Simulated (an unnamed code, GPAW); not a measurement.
## Energy-loss spectra of SbAs (model structure) at finite momentum

What would EELS show for SbAs (model structure) at finite q? The cell was made here by substitution or stacking, whether or not such a phase is known. The cell is first relaxed with the unnamed code.

Method: DFT, RPBE, plane-wave PAW (GPAW data sets), scalar-relativistic, RPA, finite momentum transfer, in GPAW 26.7.0.

## 1. The structure

The cell holds 2 atoms: 1 Sb and 1 As. Its edges and angles: a = 4.048 Å, b = 4.048 Å, c = 26.632 Å, α = 90.0°, β = 90.0°, γ = 60.0°. All Bi replaced by As in a single layer of BiSb. Vacuum lies along c. The height across the vacuum is the one that the program set for its solve, not the one typed.

Structure file:

```cif
data_structure
_symmetry_space_group_name_H-M 'P 1'
_symmetry_Int_Tables_number 1
_cell_length_a 4.0477
_cell_length_b 4.0477
_cell_length_c 26.6317
_cell_angle_alpha 90.000
_cell_angle_beta 90.000
_cell_angle_gamma 60.000
_cell_volume 377.87
loop_
_atom_site_label
_atom_site_type_symbol
_atom_site_fract_x
_atom_site_fract_y
_atom_site_fract_z
_atom_site_occupancy
Sb1 Sb 0.00000 0.00000 0.35622 1
As2 As 0.33333 0.33333 0.30305 1
```

## 2. Relaxation

Spectra hang on bond lengths, so the cell is first brought to its minimum.

This step: DFT, RPBE, plane-wave PAW, default files, scalar-relativistic, relaxation (unnamed code).

input.yaml

```yaml
crystal:
  lattice:
    - [4.0476692196, 0.0, 0.0]
    - [2.0238346098, 3.5053843703, 0.0]
    - [0.0, 0.0, 17.55749934]
  atoms:
    - { symbol: Sb, position: [0.0, 0.0, 0.54032064] }
    - { symbol: As, position: [0.3333333333, 0.3333333333, 0.45967936] }
  periodic: [true, true, false]
kpoints:
  mp_grid: { grid: [6, 6, 1] }
scf:
  occupations: { method: fermi_dirac, width: 0.05 }
hamiltonian:
  xc: rpbe
output:
  forces: true
  stress: true
relax:
  f_tol: 0.02
  max_steps: 50
  cell: {}
```

Launch:

```
$ dft run input.yaml --threads 1 --pin off --max-ram 4096MiB --backend cpu --events-out ev --progress --plain --runs-dir out
```

Numbers of over 12 decimals in the logs are rounded to 6 here.

What it wrote:

```text
[...]
--- Relaxed structure (6 steps of the walk, 5 accepted, 1 SCFs on fresh bases) ---
  F+E_penalty+E_count = -11355.24431294 eV   max|allowed force component| = 4.860e-4 eV/Å   (the final SCF, on the basis selected at the relaxed cell)
  cell:  # Å, volume = 354.4629 Å³
    - [3.920311, 0, 0]
    - [1.960155, 3.395089, 0]
    - [0, 0, 26.631718]
  atoms:
    - { symbol: Sb, position: [-3.0068540248110534e-17, -9.251858536388857e-18, 0.357837] }
    - { symbol: As, position: [0.333333, 0.333333, 0.301433] }
[key lines of the parts left out:]
SCF converged after 8 iterations
Free energy (F): -11355.244313 eV
Fermi energy:    -4.374051 eV
P = ½ c Tr σ = 0.0011 N/m
```

Elapsed: 29 s, on 1 thread of Arm Neoverse V1, shared host; peak memory 0.47 GiB.

With the open boundary the program solves in a cell lengthened to 26.6 Å along the normal; volumes below are of that cell.

Step by step:

```tsv
step	energy less that of the first step (eV)	largest force component (eV/Å)	volume (Å³)
1	0.0000	0.4471	377.87
2	0.0822	1.4996	358.87
3	-0.0374	0.1439	366.37
4	-0.0456	0.1553	359.65
5	-0.0490	0.0223	354.15
6	-0.0490	0.0006	354.46
7*	-0.0484	0.0005	354.46
```

Relaxation steps marked * repeat the geometry before them on a plane-wave basis chosen anew for their cell, so energy and pressure can jump there. Relaxation step 2 was tried and not accepted.

Forces are held to the 6 operations that the run works with; a distortion that breaks them can't arise in this run.

```tsv
cell as run	before	after	change
a (Å)	4.048	3.920	-3.1 %
b (Å)	4.048	3.920	-3.1 %
```

The atoms that moved most (Å, along periodic axes as changes of fractional coordinates times the final cell, across vacuum about the mean position):

```tsv
atom	dx	dy	dz	length
Sb1	0.000	0.000	0.043	0.043
As2	0.000	0.000	-0.043	0.043
```

Final coordinates:

```
Sb As
1.0
     3.92031    0.00000    0.00000
     1.96016    3.39509    0.00000
     0.00000    0.00000   26.63172
Sb As
1 1
Direct
  0.00000 0.00000 0.35784
  0.33333 0.33333 0.30143
```

The relaxation ends with a largest force component of 4.9e-4 eV/Å.

## 3. Ground state

First the ground state: is it a metal or has it a gap?

This step: DFT, RPBE, plane-wave PAW (GPAW data sets), scalar-relativistic, ground state (GPAW 26.7.0).

The cell differs from the one that the last finished run ended in (c 26.632 → 17.557 Å).

gs.py

```python
from ase import Atoms
from ase.dft.bandgap import bandgap
from gpaw import GPAW, PW, FermiDirac

atoms = Atoms(['Sb', 'As'],
              cell=[[3.920310834926, -0.000000000029, 0.000000000000],
                    [1.960155417488, 3.395088773763, 0.000000000000],
                    [0.000000000000, 0.000000000000, 17.557499340000]],
              scaled_positions=[[1.000000000000, 1.000000000000, 0.542777169800],
                                [0.333333333333, 0.333333333333, 0.457222830200]],
              pbc=[True, True, False])
atoms.calc = GPAW(mode=PW(450), xc='RPBE', kpts={'size': (7, 7, 1), 'gamma': True},
                  occupations=FermiDirac(0.05), maxiter=150, txt='gs.txt')
print('energy (eV)', atoms.get_potential_energy())
print('Fermi level (eV)', atoms.calc.get_fermi_level())
print('valence electrons', atoms.calc.get_number_of_electrons())
print('gap (eV)', bandgap(atoms.calc, output=None)[0])
print('direct gap (eV)', bandgap(atoms.calc, direct=True, output=None)[0])
atoms.calc.write('gs.gpw')
```

Launch:

```
$ OMP_NUM_THREADS=1 python gs.py
```

What it wrote:

```text
__  _  _
 | _ |_)|_||  |
 |__||  | ||/\| - 26.7.0

Versions:
  Python: 3.12.14
  ASE:    3.29.0
  Numpy:  2.5.5
  Scipy:  1.18.1
  Libxc:  7.0.0

Input parameters:
  mode=PW(ecut=450.000000),
  kpts=MonkhorstPack(size=(7, 7, 1), gamma=True),
  maxiter=150,
  occupations=Occupations(name='fermi-dirac', width=0.05, fixmagmom=False),
  xc=XC(name='RPBE')

Diagonalizing LCAO Hamiltonian
Converting LCAO to pw mode

[...]
|         11 |         0.590 |     0.000 |
|         12 |         0.590 |     0.000 |

Gap: 1.664 eV
Transition (v -> c):
  (s=0, k=0, n=9, [0.00, 0.00, 0.00]) -> (s=0, k=3, n=10, [0.29, 0.29, 0.00])
Direct/indirect transitions are different
Direct gap: 1.694 eV
Transition at: (s=0, k=0, n=9, [0.00, 0.00, 0.00])
vacuum-level: 2.490  # V

--- standard output ---
energy (eV) -8.390497
Fermi level (eV) -1.906172
valence electrons 20.0
gap (eV) 1.664083
direct gap (eV) 1.693686
[key lines of the parts left out:]
Converged in 11 steps
Free energy:      -8.390497
dipole moment: (-8.499234, 11.409313, 0.034211)  # |e|*Ang
```

This step gave:

| Property | Result |
| --- | --- |
| energy | -8.390 eV |
| Fermi energy | -1.906 eV |
| gap on the k-mesh | 1.664 eV |
| direct gap on the mesh | 1.694 eV |
| electrons | 20 |

There is a gap, 1.66 eV on this mesh (points off the mesh can give less).

## 4. Bands for the response

The response needs many more empty bands than the density does.

This step: DFT, RPBE, plane-wave PAW (GPAW data sets), scalar-relativistic, bands at fixed density (GPAW 26.7.0).

nscf.py

```python
from ase.dft.bandgap import bandgap
from gpaw import GPAW, FermiDirac

calc = GPAW('gs.gpw').fixed_density(kpts={'size': (19, 19, 1), 'gamma': True}, nbands=51, convergence={'bands': 45},
                                    occupations=FermiDirac(0.001), txt='nscf.txt')
print('gap (eV)', bandgap(calc, output=None)[0])
print('direct gap (eV)', bandgap(calc, direct=True, output=None)[0])
print('top band over the Fermi level (eV)', min(calc.get_eigenvalues(kpt=k)[44] for k in range(len(calc.get_ibz_k_points()))) - calc.get_fermi_level())
calc.write('full.gpw', mode='all')
```

Launch:

```
$ OMP_NUM_THREADS=1 python nscf.py
```

What it wrote:

```text
Diagonalizing LCAO Hamiltonian
Converting LCAO to pw mode
convergence criteria:
- Maximum integral of absolute [eigenst]ate change: 4e-08 eV^2 / valence electron
maximum number of iterations: 150

SCF iterations
|iter     |      energy | eigst |  dens |
|iter:   1||             | +3.63 |       |
|iter:   2||             | +2.33 |       |
|iter:   3||             | +1.55 |       |
[...]
|iter:  15||             | -6.49 |       |
|iter:  16||             | -7.01 |       |
|iter:  17||             | -7.44c|       |
SCF steps: 17
  __  _  _
 | _ |_)|_||  |
 |__||  | ||/\| - 26.7.0

Versions:
  Python: 3.12.14
  ASE:    3.29.0
  Numpy:  2.5.5
  Scipy:  1.18.1
  Libxc:  7.0.0

Input parameters:
  mode=PW(ecut=450.000000),
  convergence={'bands': 45},
  gpts=array([20, 20, 90]),
  kpts=MonkhorstPack(size=(19, 19, 1), gamma=True),
  maxiter=150,
  nbands=51,
  occupations=Occupations(name='fermi-dirac', width=0.001, fixmagmom=False),
  parallel={},
  xc=XC(name='RPBE')

--- standard output ---
gap (eV) 1.646118
direct gap (eV) 1.693686
top band over the Fermi level (eV) 16.638324
```

Read-outs, printed or worked out from the files:

| Quantity | Value |
| --- | --- |
| gap on the k-mesh | 1.646 eV |

## 5. Loss at finite momentum

At finite momentum transfer the loss function −Im 1/ε shows plasmons and single-particle transitions.

This step: DFT, RPBE, plane-wave PAW (GPAW data sets), scalar-relativistic, RPA, finite momentum transfer (GPAW 26.7.0).

eels.py

```python
import numpy as np
from gpaw.response.df import DielectricFunction

df = DielectricFunction('full.gpw', frequencies={'type': 'nonlinear', 'domega0': 0.03, 'omega2': 8},
                        ecut=50,
                        eta=0.1,
                        nbands=45,
                        truncation='2D',
                        txt='df.txt')
for i, q_c in enumerate([[0.1052631579, 0.0000000000, 0.0000000000], [0.2631578947, 0.0000000000, 0.0000000000], [0.5263157895, 0.0000000000, 0.0000000000]]):
    df.get_eels_spectrum(xc='RPA', q_c=np.array(q_c), filename=f'eels_{i}.csv')
```

Launch:

```
$ OMP_NUM_THREADS=1 python eels.py
```

What it wrote:

```text
Using integrator: PointIntegrator
NonLinearFrequencyDescriptor(from 0.000 to 47.611 eV, 459 points)
Nonperiodic BCs:  [False False  True]
Using integrator: PointIntegrator
NonLinearFrequencyDescriptor(from 0.000 to 47.611 eV, 459 points)
Nonperiodic BCs:  [False False  True]

Calculating chi0 body with:
    Ground state adapter containing:
    Number of spins: 1
    Number of kpoints: 361
    Number of irreducible kpoints: 40
    Number of completely occupied states: 10
    Number of partially occupied states: 10

    Linear response parametrization:
    q_c: [0.1052631579, 0.0, 0.0]
    Number of frequency points: 459
    Planewave cutoff: 50.0
    Number of bands: 45
    Number of planewaves: 186
    Broadening (eta): 0.1

Integrating chi0 body.

Symmetries of q_c:
    Direct symmetries (Uq -> q): 2
    Indirect symmetries (TUq -> q): 0
In total 2 allowed symmetries.

190 groups of equivalent kpoints. 47.368421% reduction.

Integral kind: spectral function
```

Read-outs, printed or worked out from the files:

```
centre of weight of the strongest loss peak in the window : 8.920 eV
```

The loss function −Im 1/ε(q,E) has structure finer than the step of the table below, so its rows give means over 0.5 eV, whole bins alone (the curve runs from 0 to 16.5 eV). Peaks (eV: height): q = 0.19 Å⁻¹ 7.44: 1.16, 8.33: 1.40; q = 0.49 Å⁻¹ 7.44: 0.541, 13.60: 0.646; q = 0.97 Å⁻¹ 5.51: 0.115, 7.79: 0.273.

The momentum lies along (0.87, -0.50, 0.00); shown as far as the bands summed reach, 17 eV; for a sheet the height is as the program scales it. Loss function −Im 1/ε(q,E) against energy loss; means over each step:

```tsv
energy loss (eV)	q = 0.19 Å⁻¹	q = 0.49 Å⁻¹	q = 0.97 Å⁻¹
0.5	0.00144	6.2e-4	3.5e-4
1.0	0.00329	0.00143	8.1e-4
1.5	0.00760	0.00333	0.00191
2.0	0.0370	0.0193	0.00911
2.5	0.0629	0.0367	0.0184
3.0	0.0893	0.0417	0.0251
3.5	0.0936	0.0436	0.0325
4.0	0.169	0.0531	0.0409
4.5	0.244	0.0634	0.0598
5.0	0.268	0.0788	0.0684
5.5	0.297	0.0985	0.104
6.0	0.508	0.116	0.0806
6.5	0.639	0.166	0.107
7.0	0.903	0.306	0.110
7.5	1.06	0.512	0.197
8.0	1.13	0.417	0.222
8.5	1.28	0.321	0.149
9.0	1.01	0.340	0.131
9.5	0.929	0.284	0.108
10.0	0.949	0.320	0.112
10.5	0.904	0.350	0.126
11.0	0.878	0.379	0.126
11.5	0.861	0.425	0.123
12.0	0.665	0.490	0.126
12.5	0.520	0.493	0.150
13.0	0.437	0.551	0.163
13.5	0.338	0.632	0.176
14.0	0.279	0.572	0.179
14.5	0.259	0.541	0.205
15.0	0.240	0.456	0.209
15.5	0.263	0.442	0.238
16.0	0.307	0.486	0.254
```

## 6. Outcome

```yaml
centre_of_weight_of_the_strongest_loss_peak_in_the_window: 8.92 eV
```

What this shows: At q = 0.19 Å⁻¹ the loss function has distinct maxima near 7.4 eV, 8.3 eV, 9.8 eV and 11.2 eV. Heights and fine structure depend on the k-mesh and the broadening typed. Spin-orbit coupling is left out although heavy atoms are present. The window ends at 17 eV, and stronger loss can lie above it. Excitons are missing, and the RPBE gap shifts the onset of loss.

[Machine, clock and banner lines and Python warnings are left out of the logs.]

[Logs are printed without paths, hosts, clocks, repeated set-up lines and the standing remarks that a program may print on its own settings, such as how far it seeks lower states.]

[Hosts, paths, dates, database ids (printed as entryN), source tags and the programs' standing remarks are cut or masked in the printed files.]
